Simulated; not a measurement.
## Charge state 0 of V_N-V_Al in AlN (F-43m)

Wanted: the geometry of V_N-V_Al at charge 0 in AlN (F-43m), and the states that it brings. We take a cell of 54 host atoms with 1 N and 1 Al taken out.

Main program and level: unnamed code; plane-wave PAW DFT, r2SCAN; relaxation and single points of a defect supercell.

### Step 1. Starting point

The cell holds 52 atoms: 26 Al and 26 N. Its edges and angles: a = 9.270 Å, b = 9.270 Å, c = 9.270 Å, α = 60.0°, β = 60.0°, γ = 60.0°. It derives from AlN (space group F-43m). Nearest the centre at fractional (0.375, 0.375, 0.542): N12 at 2.38 Å, N24 at 2.38 Å, Al31 at 2.38 Å, Al43 at 2.38 Å, Al27 at 2.38 Å, N28 at 2.38 Å, N10 at 3.23 Å, N16 at 3.23 Å.

Structure file:

```xyz
52
Lattice="0.0000 6.5546 6.5546 6.5546 0.0000 6.5546 6.5546 6.5546 0.0000" Properties=species:S:1:pos:R:3 pbc="T T T"
Al    0.0000    0.0000    0.0000
N     1.0924    1.0924    1.0924
Al    2.1849    2.1849    0.0000
N     3.2773    3.2773    1.0924
Al    4.3698    4.3698    0.0000
N     5.4622    5.4622    1.0924
Al    2.1849    0.0000    2.1849
N     3.2773    1.0924    3.2773
Al    4.3698    2.1849    2.1849
N     5.4622    3.2773    3.2773
Al    6.5546    4.3698    2.1849
N     7.6471    5.4622    3.2773
Al    4.3698    0.0000    4.3698
N     5.4622    1.0924    5.4622
Al    6.5546    2.1849    4.3698
N     7.6471    3.2773    5.4622
Al    8.7395    4.3698    4.3698
N     9.8320    5.4622    5.4622
Al    0.0000    2.1849    2.1849
N     1.0924    3.2773    3.2773
Al    2.1849    4.3698    2.1849
N     3.2773    5.4622    3.2773
Al    4.3698    6.5546    2.1849
N     5.4622    7.6471    3.2773
Al    2.1849    2.1849    4.3698
N     3.2773    3.2773    5.4622
Al    4.3698    4.3698    4.3698
N     7.6471    7.6471    5.4622
Al    4.3698    2.1849    6.5546
N     5.4622    3.2773    7.6471
Al    6.5546    4.3698    6.5546
N     7.6471    5.4622    7.6471
Al    8.7395    6.5546    6.5546
N     9.8320    7.6471    7.6471
Al    0.0000    4.3698    4.3698
N     1.0924    5.4622    5.4622
Al    2.1849    6.5546    4.3698
N     3.2773    7.6471    5.4622
Al    4.3698    8.7395    4.3698
N     5.4622    9.8320    5.4622
Al    2.1849    4.3698    6.5546
N     3.2773    5.4622    7.6471
Al    4.3698    6.5546    6.5546
N     5.4622    7.6471    7.6471
Al    6.5546    8.7395    6.5546
N     7.6471    9.8320    7.6471
Al    4.3698    4.3698    8.7395
N     5.4622    5.4622    9.8320
Al    6.5546    6.5546    8.7395
N     7.6471    7.6471    9.8320
Al    8.7395    8.7395    8.7395
N     9.8320    9.8320    9.8320
```

The host's dielectric constants go in as inputs: 4.64 for the electrons alone, 8.52 with the ions, computed on the host (DFPT, PBEsol, on the r2SCAN cell), and a cell off the functional's own equilibrium shifts the ionic part.

The cell's shortest repeat is 9.3 Å.

The total moment is held at 2 μB.

### Step 2. Relaxation, r2SCAN

Each atom starts 0.05 Å or so off its site in a random direction: a symmetric start keeps its symmetry, and would miss off-centre moves and Jahn–Teller distortions. Forces are taken at one point at (¼, ¼, ¼). The moment is locked at 2 μB to get this spin state; other moments, where tried, are runs of their own.

Contents of q0_M2.relax/input.yaml:

```yaml
crystal:
  lattice:
    - [0.0, 6.55463774, 6.55463774]
    - [6.55463774, 0.0, 6.55463774]
    - [6.55463774, 6.55463774, 0.0]
  atoms:
    - { symbol: Al, position: [0.0, 0.0, 0.0] }
    - { symbol: "N", position: [0.08333333, 0.08333333, 0.08333333] }
    - { symbol: Al, position: [0.0, 0.0, 0.33333333] }
    - { symbol: "N", position: [0.08333333, 0.08333333, 0.41666667] }
    - { symbol: Al, position: [0.0, 0.0, 0.66666667] }
    - { symbol: "N", position: [0.08333333, 0.08333333, 0.75] }
    - { symbol: Al, position: [0.0, 0.33333333, 0.0] }
    - { symbol: "N", position: [0.08333333, 0.41666667, 0.08333333] }
    - { symbol: Al, position: [0.0, 0.33333333, 0.33333333] }
    - { symbol: "N", position: [0.08333333, 0.41666667, 0.41666667] }
    - { symbol: Al, position: [0.0, 0.33333333, 0.66666667] }
    - { symbol: "N", position: [0.08333333, 0.41666667, 0.75] }
    - { symbol: Al, position: [0.0, 0.66666667, 0.0] }
    - { symbol: "N", position: [0.08333333, 0.75, 0.08333333] }
    - { symbol: Al, position: [0.0, 0.66666667, 0.33333333] }
    - { symbol: "N", position: [0.08333333, 0.75, 0.41666667] }
    - { symbol: Al, position: [0.0, 0.66666667, 0.66666667] }
    - { symbol: "N", position: [0.08333333, 0.75, 0.75] }
    - { symbol: Al, position: [0.33333333, 0.0, 0.0] }
    - { symbol: "N", position: [0.41666667, 0.08333333, 0.08333333] }
    - { symbol: Al, position: [0.33333333, 0.0, 0.33333333] }
    - { symbol: "N", position: [0.41666667, 0.08333333, 0.41666667] }
    - { symbol: Al, position: [0.33333333, 0.0, 0.66666667] }
    - { symbol: "N", position: [0.41666667, 0.08333333, 0.75] }
    - { symbol: Al, position: [0.33333333, 0.33333333, 0.0] }
    - { symbol: "N", position: [0.41666667, 0.41666667, 0.08333333] }
    - { symbol: Al, position: [0.33333333, 0.33333333, 0.33333333] }
    - { symbol: "N", position: [0.41666667, 0.41666667, 0.75] }
    - { symbol: Al, position: [0.33333333, 0.66666667, 0.0] }
    - { symbol: "N", position: [0.41666667, 0.75, 0.08333333] }
    - { symbol: Al, position: [0.33333333, 0.66666667, 0.33333333] }
    - { symbol: "N", position: [0.41666667, 0.75, 0.41666667] }
    - { symbol: Al, position: [0.33333333, 0.66666667, 0.66666667] }
    - { symbol: "N", position: [0.41666667, 0.75, 0.75] }
    - { symbol: Al, position: [0.66666667, 0.0, 0.0] }
    - { symbol: "N", position: [0.75, 0.08333333, 0.08333333] }
    - { symbol: Al, position: [0.66666667, 0.0, 0.33333333] }
    - { symbol: "N", position: [0.75, 0.08333333, 0.41666667] }
    - { symbol: Al, position: [0.66666667, 0.0, 0.66666667] }
    - { symbol: "N", position: [0.75, 0.08333333, 0.75] }
    - { symbol: Al, position: [0.66666667, 0.33333333, 0.0] }
    - { symbol: "N", position: [0.75, 0.41666667, 0.08333333] }
    - { symbol: Al, position: [0.66666667, 0.33333333, 0.33333333] }
    - { symbol: "N", position: [0.75, 0.41666667, 0.41666667] }
    - { symbol: Al, position: [0.66666667, 0.33333333, 0.66666667] }
    - { symbol: "N", position: [0.75, 0.41666667, 0.75] }
    - { symbol: Al, position: [0.66666667, 0.66666667, 0.0] }
    - { symbol: "N", position: [0.75, 0.75, 0.08333333] }
    - { symbol: Al, position: [0.66666667, 0.66666667, 0.33333333] }
    - { symbol: "N", position: [0.75, 0.75, 0.41666667] }
    - { symbol: Al, position: [0.66666667, 0.66666667, 0.66666667] }
    - { symbol: "N", position: [0.75, 0.75, 0.75] }
  host:
    repeats: [3, 3, 3]
    atoms:
      - { symbol: Al, position: [0.0, 0.0, 0.0] }
      - { symbol: "N", position: [0.25, 0.25, 0.25] }
basis:
  ecutwfc: 500
  xc_grid: 2
hamiltonian:
  xc: r2scan
kpoints:
  mp_grid: { grid: [1, 1, 1], shift: [0.25, 0.25, 0.25] }
magnetization:
  spin_polarized: true
  initial_magnetization: 2
  spin_locking: { lock_magnetization: hard }
scf:
  occupations: { method: fixed }
  max_iter: 60
output:
  forces: true
  charged_corrections:
    epsilon: 4.64
    static_epsilon: 8.52
    defect_position: [0.375, 0.375, 0.541667]
relax:
  f_tol: 0.02
  max_steps: 80
  random_displacement: { amplitude: 0.05, seed: 3565 }
checkpoint:
  write: "../q0_M2.relax.run"
  compress: false
  write_wavefunctions: true
  write_every: 100000
```

Started as:

```
dft run input.yaml --threads 4 --pin off --max-ram 7536MiB --backend cpu --events-out ev --progress --plain --runs-dir out
```

Numbers of over 12 decimals in the logs are rounded to 6 here.

What it wrote:

```text
[... repeated set-up lines and file paths are left out, and long positions are rounded to six places ...]
Warning: This run holds its total moment fixed (magnetization.spin_locking.lock_magnetization: hard) and mixes its density by anderson or broyden (scf.mixing.algorithm, typed or taken by auto). [...]
Engine: dft, aarch64-unknown-linux-gnu
Pseudopotentials: kind: paw
Pseudopotential: Al, paw, valence charge 3, recommended cutoff 500 eV (meta_gga), Al.paw
Pseudopotential: N, paw, valence charge 5, recommended cutoff 500 eV (meta_gga), N.paw
Functional definition: r2SCAN
  parameter k0 = 0.174
  parameter k1 = 0.065
  parameter a1 = 4.9479
  exchange = r2scan_x(k0 = k0, k1 = k1, a1 = a1)
  correlation = r2scan_c
Crystal: 52 atoms, lattice volume = 563.217 Å³
Basis set: ecut = 500 eV, 14331 PW (Γ), exchange–correlation on 144×144×144 points (8 copies of the dense FFT grid, shifted against one another)
Bands: 157, of which v1, the nominal top of the filled ones, is band 104 counted from 1 (103 counted from 0)
Symmetry: 1 space group operations
k-points: 1
Non-local potential: Al, projectors of the file, l = 0: 2, l = 1: 2, l = 2: 1
Non-local potential: N, projectors of the file, l = 0: 2, l = 1: 2, l = 2: 1
PAW form: soft (Blöchl's): semilocal exchange-correlation on the pseudo side does not see the compensation charge
PAW frozen core: Al, regenerated for the run's functional (the file was generated under x = pbe(κ = 0.804, μ = 0.219515), c = pbe(β = 0.066725))
PAW frozen core: N, regenerated for the run's functional (the file was generated under x = pbe(κ = 0.804, μ = 0.219515), c = pbe(β = 0.066725))
PAW one-centre angular grid: Al, 302 points (default); XC on 160 Gauss nodes
PAW one-centre angular grid: N, 302 points (default); XC on 160 Gauss nodes
Initial density: superposition of atomic densities (chi_scale 0.1, normalization cell, long waves kept (reshape's long-wave potential 0.13 eV rms))
Starting moments: Σ|m| = 2 μB on 52 of 52 sites
Initial wavefunctions: pseudopotential atomic-orbital guess
Functional: x = r2scan, c = r2scan; τ floored in thin density (d = 2e-4 eV/Å³)
SCF iter   1: F=—  HF=-24154.868018 eV  |F-HF|=—  |Δ(HF+E_count)|=         —  Δρ=6.75e-2 (↑6.64e-2 ↓6.75e-2)  dr2=1.27e2  dr2_τ=3.74e0  dr2_m=3.88e-1  M=2.000 μB ∫|m|=2.016 μB  β_m=1.20  ethr=3.10e-3  ⟨swp⟩=5.0  Hψ=1038  notcnv=0  defer=98
preconditioner: auto → Resta (q_TF=auto, 2.311 Å⁻¹)  ε∞=3.3  [insulator: Δε(μ)=0.119 eV  Ē_g=14.929 eV  n_scr=112 (ndim 8)  ℏωp=22.6 eV  f_vac=0.000  ε∞_Penn≈3.3]
spin=Collinear: Resta preconditioning applied to the charge; magnetization (m = ρ↑ − ρ↓) channel mixes plain (no charge-response kernel on spin).
SCF iter   2: F=—  HF=-24130.913789 eV  |F-HF|=—  |Δ(HF+E_count)|=    2.40e1  Δρ=3.45e-2 (↑3.45e-2 ↓3.41e-2)  dr2=3.42e1  dr2_τ=3.13e-1  dr2_m=7.60e-3  M=2.000 μB ∫|m|=2.185 μB  β_m=1.20  ethr=3.10e-3  ⟨swp⟩=3.0  Hψ=549  notcnv=0  defer=102  κ⁻¹=1.0e0(r=1)
SCF iter   3: F=—  HF=-24126.963029 eV  |F-HF|=—  |Δ(HF+E_count)|=    3.95e0  Δρ=1.91e-2 (↑1.75e-2 ↓1.91e-2)  dr2=4.71e0  dr2_τ=5.52e-2  dr2_m=7.29e-2  M=2.000 μB ∫|m|=2.263 μB  β_m=1.20  ethr=3.10e-3  ⟨swp⟩=3.0  Hψ=493  notcnv=0  defer=102  κ⁻¹=7.5e-2(r=2)
SCF iter   4: F=—  HF=-24127.619678 eV  |F-HF|=—  |Δ(HF+E_count)|=   6.57e-1  Δρ=1.52e-2 (↑1.25e-2 ↓1.52e-2)  dr2=3.24e0  dr2_τ=3.07e-2  dr2_m=5.97e-2  M=2.000 μB ∫|m|=2.304 μB  β_m=1.20  ethr=2.26e-3  ⟨swp⟩=2.0  Hψ=437  notcnv=0  defer=102  κ⁻¹=9.3e-3(r=3)
SCF iter   5: F=—  HF=-24127.681780 eV  |F-HF|=—  |Δ(HF+E_count)|=   6.21e-2  Δρ=8.92e-3 (↑8.86e-3 ↓8.92e-3)  dr2=1.46e0  dr2_τ=1.34e-2  dr2_m=1.50e-3  M=2.000 μB ∫|m|=2.291 μB  β_m=1.20  ethr=1.56e-3  ⟨swp⟩=2.5  Hψ=363  notcnv=0  defer=102  κ⁻¹=6.3e-3(r=4)
SCF iter   6: F=—  HF=-24127.730495 eV  |F-HF|=—  |Δ(HF+E_count)|=   4.87e-2  Δρ=5.05e-3 (↑3.46e-3 ↓5.05e-3)  dr2=3.03e-1  dr2_τ=4.75e-3  dr2_m=2.10e-2  M=2.000 μB ∫|m|=2.316 μB  β_m=1.20  ethr=7.03e-4  ⟨swp⟩=2.5  Hψ=328  notcnv=0  defer=102  κ⁻¹=7.0e-4(r=5)
SCF iter   7: F=—  HF=-24127.770913 eV  |F-HF|=—  |Δ(HF+E_count)|=   4.04e-2  Δρ=2.72e-3 (↑1.49e-3 ↓2.72e-3)  dr2=9.37e-2  dr2_τ=8.90e-4  dr2_m=6.56e-3  M=2.000 μB ∫|m|=2.296 μB  β_m=1.20  ethr=1.46e-4  ⟨swp⟩=2.5  Hψ=451  notcnv=0  defer=102  κ⁻¹=3.6e-4(r=6)
SCF iter   8: F=—  HF=-24127.777042 eV  |F-HF|=—  |Δ(HF+E_count)|=   6.13e-3  Δρ=8.38e-4 (↑6.88e-4 ↓8.38e-4)  dr2=8.90e-3  dr2_τ=1.30e-4  dr2_m=3.39e-4  M=2.000 μB ∫|m|=2.283 μB  β_m=1.20  ethr=4.50e-5  ⟨swp⟩=3.0  Hψ=402  notcnv=0  defer=102  κ⁻¹=1.0e-4(r=7)
SCF iter   9: F=—  HF=-24127.778380 eV  |F-HF|=—  |Δ(HF+E_count)|=   1.34e-3  Δρ=4.82e-4 (↑4.54e-4 ↓4.82e-4)  dr2=3.75e-3  dr2_τ=4.22e-5  dr2_m=2.55e-5  M=2.000 μB ∫|m|=2.277 μB  β_m=1.20  ethr=4.28e-6  ⟨swp⟩=2.0  Hψ=491  notcnv=0  defer=102  κ⁻¹=2.7e-5(r=8)
SCF iter  10: F=—  HF=-24127.779011 eV  |F-HF|=—  |Δ(HF+E_count)|=   6.31e-4  Δρ=3.51e-4 (↑2.19e-4 ↓3.51e-4)  dr2=1.33e-3  dr2_τ=2.78e-5  dr2_m=1.37e-4  M=2.000 μB ∫|m|=2.274 μB  β_m=1.20  ethr=1.80e-6  ⟨swp⟩=2.0  Hψ=395  notcnv=0  defer=102  κ⁻¹=1.7e-5(r=8)
[...]
relax step   2: F+E_penalty+E_count = -24129.07622495 eV  Δ(F+E_penalty+E_count) = -1.297e0 eV  max|allowed force component| = 1.031e0 eV/Å  Δτ_max = 0.1510 Å  (8 SCF iters, dr2 threshold 1.00e-4 eV, accepted)
relax step   3: F+E_penalty+E_count = -24129.55154930 eV  Δ(F+E_penalty+E_count) = -4.753e-1 eV  max|allowed force component| = 2.156e-1 eV/Å  Δτ_max = 0.0956 Å  (9 SCF iters, dr2 threshold 6.64e-5 eV, accepted)
relax step   4: F+E_penalty+E_count = -24129.57173850 eV  Δ(F+E_penalty+E_count) = -2.019e-2 eV  max|allowed force component| = 1.509e-1 eV/Å  Δτ_max = 0.0490 Å  (9 SCF iters, dr2 threshold 2.91e-6 eV, accepted)
relax step   5: F+E_penalty+E_count = -24129.58161521 eV  Δ(F+E_penalty+E_count) = -9.877e-3 eV  max|allowed force component| = 3.692e-2 eV/Å  Δτ_max = 0.0216 Å  (9 SCF iters, dr2 threshold 1.42e-6 eV, accepted)
[...]
relax step   6: F+E_penalty+E_count = -24129.58216699 eV  Δ(F+E_penalty+E_count) = -5.518e-4 eV  max|allowed force component| = 7.881e-3 eV/Å  Δτ_max = 0.0033 Å  (9 SCF iters, accepted)
NSCF: frozen V_eff on 1 k-points
the band table was solved once a step of the walk had ended and its energy, with any forces and stress, was formed, with the checks that follow a solve (1929 applications of the Hamiltonian). They found nothing against the state; [...]
iter 1 solved again at ethr=2.49e-11 eV; its pass at ethr=3.10e-3 eV (dr2=5.18e-8 eV) is discarded
SCF iter   1: F=—  HF=-24129.582167 eV  |F-HF|=—  |Δ(HF+E_count)|=         —  Δρ=2.02e-6 (↑1.32e-6 ↓2.02e-6)  dr2=5.17e-8  dr2_τ=6.10e-10  dr2_m=2.72e-9  M=2.000 μB ∫|m|=2.291 μB  β_m=1.20  ethr=2.49e-11  ⟨swp⟩=1.0  Hψ=876  notcnv=0
SCF iter   2: F=-24129.582167 eV  HF=-24129.582167 eV  |F-HF|=7.47e-9  |Δ(HF+E_count)|=   4.32e-9  Δρ=1.29e-6 (↑9.53e-7 ↓1.29e-6)  dr2=2.83e-8  dr2_τ=1.86e-10  dr2_m=4.82e-10  M=2.000 μB ∫|m|=2.291 μB  ethr=2.49e-11  ⟨swp⟩=3.0  Hψ=690  notcnv=0
SCF 7 converged in 2 iterations: F = -24129.582167 eV  dr2 = 2.83e-8
NSCF: frozen V_eff on 1 k-points
the band table was solved once a step of the walk had ended and its energy, with any forces and stress, was formed, with the checks that follow a solve (1280 applications of the Hamiltonian). They found nothing against the state; [...]
SCF converged after 2 iterations
Stability not checked: this state was not tested for a lower state beside it, because the mixer in use, unlike msr1, does not test its closes by its own steps (another_mixer; see scf.mixing.algorithm and scf.lower_state_search)
Magnetization: 2.0000 μB (105.0000 up, 103.0000 down)
Absolute magnetization: 2.2965 μB (∫|ρ↑−ρ↓|, with the PAW one-centre terms)
Spin contamination: 0.0258 ħ² per cell (⟨S²⟩ above its minimum at these occupations)
Per-site moments (μB) at R_I (Å): [(1.8692910632591506e-5, 0.779307), (-0.00203803, 0.774266), (7.017364927612342e-5, 0.774266), [... 49 left out ...]
Free energy (F): -24129.582167 eV
Harris-Foulkes:  -24129.582167 eV  (|F-HF|=7.47e-9)
Internal energy: -24129.582167 eV  (E = F + TS)
E sigma→0 (E₀):  -24129.582167 eV
Fermi energy:    7.159408 (↑ 7.136308, ↓ 7.159408) eV
--- Per-component energies (eV) ---
  E_band       = 213.096448
  E_kinetic    = 4165.875393
  E_local      = -6302.620701  (includes V_loc(G=0)·N_el)
  E_nonlocal   = 1413.524144
  E_hartree    = 2234.856991
  E_xc         = -2562.902601
  E_vxc        = -3087.544827  (∫ρ·V_xc dr)
  E_paw        = -15664.248298  (= ΣΔE_a)
  E_vpaw       = -611.773791  (= ΣTr[D̂ρ^β])
  E_aug_tail   = 0.000427  (compensation charges beyond the density's cutoff)
  E_vtau       = 165.921683  (kinetic-family band-sum trace: ∫τ·v_τ [+ j·A + Jᵃ·Aᵃ] dr)
  E_ewald      = -7411.736034
  E_core_change = -2.331488  (= ΣΔE_core)
  E_smearing   = -0.000000  (= −TS)
  E_closure    = 0.000000  (closes the sum)
  Σ components = -24129.582167   (vs F -24129.582167, Δ=0.00e0)
--- Forces (eV/Å), atoms counted from 1 ---
  atom   1  Al    -0.00117472     0.00082578    -0.00042373
  atom   2  N      0.00455935    -0.00377571    -0.00263106
  [... 7 atoms left out ...]
  atom  10  N      0.00058799    -0.00490848    -0.00213554
  atom  11  Al     0.00111734     0.00566497     0.00171448
  atom  12  N      0.00137787    -0.00008496     0.00180289
  [... 9 atoms left out ...]
  atom  22  N     -0.00027247    -0.00326024    -0.00161856
  atom  23  Al     0.00252826     0.00371638     0.00183085
  atom  24  N      0.00381090    -0.00207048    -0.00131809
  [... 2 atoms left out ...]
  atom  27  Al     0.00469453     0.00303601     0.00375541
  atom  28  N      0.00621078     0.00036747    -0.00175821
  [... 2 atoms left out ...]
  atom  31  Al    -0.00428487    -0.00057213     0.00002278
  [... 11 atoms left out ...]
  atom  43  Al    -0.00140647    -0.00094427     0.00058064
  [... 9 atoms left out ...]
  max |Σ_I F_I| component: 6.56e-2 eV/Å
--- Band table (eV) ---
  k-point 0 ↑: bands = ["-9.3781", "-8.6642", "-8.2818", "-8.2560", [... 149 left out ...] "17.5062", "17.5626", "17.9265", "18.0417"]
  k-point 0 ↓: bands = ["-9.3180", "-8.5969", "-8.2381", "-8.2068", [... 149 left out ...] "17.5458", "17.6346", "17.9849", "18.0932"]
--- Relaxed structure (6 steps of the walk, 6 accepted, 0 SCFs on fresh bases) ---
  F+E_penalty+E_count = -24129.58216699 eV   max|allowed force component| = 7.881e-3 eV/Å
  atoms:
    - { symbol: Al, position: [-0.000296, 0.001006, -0.000315] }
    - { symbol: N, position: [0.082410, 0.083564, 0.085181] }
    [... 7 atoms left out ...]
    - { symbol: N, position: [0.085071, 0.417363, 0.416580] }
    - { symbol: Al, position: [0.001261, 0.332585, 0.666227] }
    - { symbol: N, position: [0.056864, 0.425846, 0.760064] }
    [... 9 atoms left out ...]
    - { symbol: N, position: [0.416117, 0.086235, 0.416602] }
    - { symbol: Al, position: [0.331340, 0.002491, 0.666249] }
    - { symbol: N, position: [0.424741, 0.058019, 0.760001] }
    [... 2 atoms left out ...]
    - { symbol: Al, position: [0.335154, 0.336321, 0.333207] }
    - { symbol: N, position: [0.426222, 0.427308, 0.761912] }
    [... 2 atoms left out ...]
    - { symbol: Al, position: [0.335406, 0.663155, 0.332334] }
    [... 11 atoms left out ...]
    - { symbol: Al, position: [0.661906, 0.336577, 0.332359] }
    [... 9 atoms left out ...]
```

It took 2.1 min on 4 threads of Arm Neoverse V1, shared host; peak memory 1.8 GiB; 8.2 min of CPU time.

The steps of the relaxation:

```tsv
step	energy less that of the first step (eV)	largest force component (eV/Å)
1	0.0000	2.1447
2	-1.2969	1.0308
3	-1.7722	0.2156
4	-1.7924	0.1509
5	-1.8023	0.0369
6	-1.8029	0.0079
```

The atoms that moved most (Å, from the sites as typed, ahead of the random displacement, the mean shift of all atoms taken out):

```tsv
atom	dx	dy	dz	length
N28	0.140	0.141	0.131	0.238
N24	-0.108	0.118	-0.114	0.197
N12	0.118	-0.108	-0.115	0.197
Al43	0.007	-0.038	-0.011	0.040
Al31	-0.037	0.007	-0.011	0.040
Al27	0.011	0.011	0.030	0.034
Al25	0.013	0.013	-0.028	0.034
Al45	-0.025	0.004	0.003	0.026
```

The largest force component ends at 0.0079 eV/Å, within the tolerance of 0.02 eV/Å. The energy fell by 1.80 eV, counted from the randomly displaced start.

Neighbours of the ideal centre at the end:

```tsv
atom	distance (Å)
Al27	2.353
Al43	2.355
Al31	2.363
N24	2.564
N12	2.571
N28	2.611
N22	3.209
N38	3.210
N10	3.214
Al39	3.216
N44	3.216
Al23	3.219
N16	3.220
N32	3.221
Al11	3.225
Al17	3.226
```

[end of part 1 of 2]

[Logs are printed without paths, hosts, clocks, repeated set-up lines and the standing remarks that a program may print on its own settings, such as how far it seeks lower states.]

[Hosts, paths, dates, database ids (printed as entryN), source tags and the programs' standing remarks are cut or masked in the printed files.]

[A defect's name tells the site on which it was built; relaxed atoms can leave that site.]

[For some hosts the program warned that the k-mesh of the response run may be too coarse for force constants and the static dielectric constant; such warnings are not shown here.]
